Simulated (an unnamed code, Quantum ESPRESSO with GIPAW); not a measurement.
# LiAlSi2O6: which site gives which 17O line?

The values are calculated: DFT, PBEsol, plane-wave PAW (pslibrary 1.0.0 recipes), scalar-relativistic, GIPAW shieldings (Quantum ESPRESSO with GIPAW, a patched development version); field gradients by the unnamed code. Shieldings are without the macroscopic shape term, which is common to all sites.

```xyz
10
Lattice="2.6502 -4.5556 0.0000 2.6502 4.5556 0.0000 0.0000 0.0000 5.5406" Properties=species:S:1:pos:R:3 pbc="T T T"
Si    1.3251    2.2778    4.6121
Si    1.3251   -2.2778    0.9285
Al    2.6502    0.0000    2.7703
O     1.4839   -0.9534    1.8620
O     3.8166   -0.9534    3.6787
O     2.6502   -2.4699    0.0000
O     3.8166    0.9534    1.8620
O     1.4839    0.9534    3.6787
O     2.6502    2.4699    0.0000
Li    0.0000    0.0000    2.7703
```

The cell is a computed entry of the Materials Project; it need not be the form that is stable at ambient conditions. The coordinates shown are those after relaxation (atoms relaxed).

The O sites:

```csv
site,atom no.,atoms in cell,site symmetry,surroundings,bonds (Å)
O(1),4,4,1,"bridging Al-O-Si, 143°; 3 neighbours",1.63 to 1.98
O(2),6,2,2,"bridging Si-O-Si, 166°",1.629
```

The lines, in order of position:

| line | σ_iso (ppm) | relative area | span (ppm) | skew | \|C_Q\| (MHz) | η_Q |
| --- | --- | --- | --- | --- | --- | --- |
| A | 217.4 | 2 | 79.4 | 0.92 | 4.31 | 0.35 |
| B | 209.2 | 1 | 98.7 | 0.88 | 6.53 | 0.06 |

Simulated spectrum: 17O fast MAS, 20 T (115.5 MHz), central transition to second order, lines broadened by 1.5 ppm; the axis counts ppm from the isotropic position of the most shielded site, as −Δσ; rigid lattice, with dipolar and J couplings and satellite transitions left out.

| offset (ppm) | intensity |
| --- | --- |
| 9.8 | 0.00 |
| 8.1 | 0.00 |
| 6.3 | 0.00 |
| 4.5 | 0.01 |
| 2.9 | 0.05 |
| 1.1 | 0.32 |
| -0.7 | 0.36 |
| -2.3 | 0.66 |
| -4.1 | 0.83 |
| -5.5 | 1.00 |
| -5.9 | 0.96 |
| -7.5 | 0.77 |
| -9.3 | 0.74 |
| -11.1 | 0.87 |
| -11.8 | 0.92 |
| -12.9 | 0.71 |
| -14.5 | 0.50 |
| -16.3 | 0.28 |
| -18.1 | 0.25 |
| -19.7 | 0.28 |
| -20.8 | 0.32 |
| -21.5 | 0.28 |
| -23.3 | 0.06 |
| -24.9 | 0.03 |
| -26.7 | 0.02 |
| -28.5 | 0.02 |
| -30.2 | 0.02 |
| -31.9 | 0.02 |
| -33.7 | 0.02 |
| -35.4 | 0.02 |
| -37.1 | 0.02 |
| -38.9 | 0.01 |
| -40.6 | 0.00 |
| -42.3 | 0.00 |
| -44.1 | 0.00 |
| -45.8 | 0.00 |
| -47.5 | 0.00 |

Most prominent maxima (ppm: height): -5.5: 1.00, -11.8: 0.92, -20.8: 0.32.

Assign each line to a crystallographic site.

By the calculation: A is O(1) (bridging Al-O-Si, 143°; 3 neighbours); B is O(2) (bridging Si-O-Si, 166°). The areas settle A and B, whose multiplicities are unique. The kinds of oxygen differ: bridging Al-O-Si (O(1)) has σ near 217 ppm and |C_Q| near 4.3 MHz; bridging Si-O-Si (O(2)) has σ near 209 ppm and |C_Q| near 6.5 MHz.

Wall times in the study that this comes from, which may hold more runs than are used here (PBEsol, LiAlSi2O6, 10 atoms, k-mesh 4×4×3), on shared hosts:

| program | run | cutoff | hardware | wall time |
| --- | --- | --- | --- | --- |
| unnamed code | SCF and fields at the nuclei | 420 eV | 4 threads of Arm Neoverse V2 | 1.2 s |

Each time is that of one step. Some steps read the files of earlier runs, which need not all be listed here.

[Banner, clock, file and message-heading lines were taken out of the pw.x and gipaw.x logs.]

[Logs are printed without paths, hosts, clocks, repeated set-up lines and the standing remarks that a program may print on its own settings, such as how far it seeks lower states.]

[Hosts, paths, dates, database ids (printed as entryN), source tags and the programs' standing remarks are cut or masked in the printed files.]

[This study's Quantum ESPRESSO runs used a patched development version (8.0dev).]
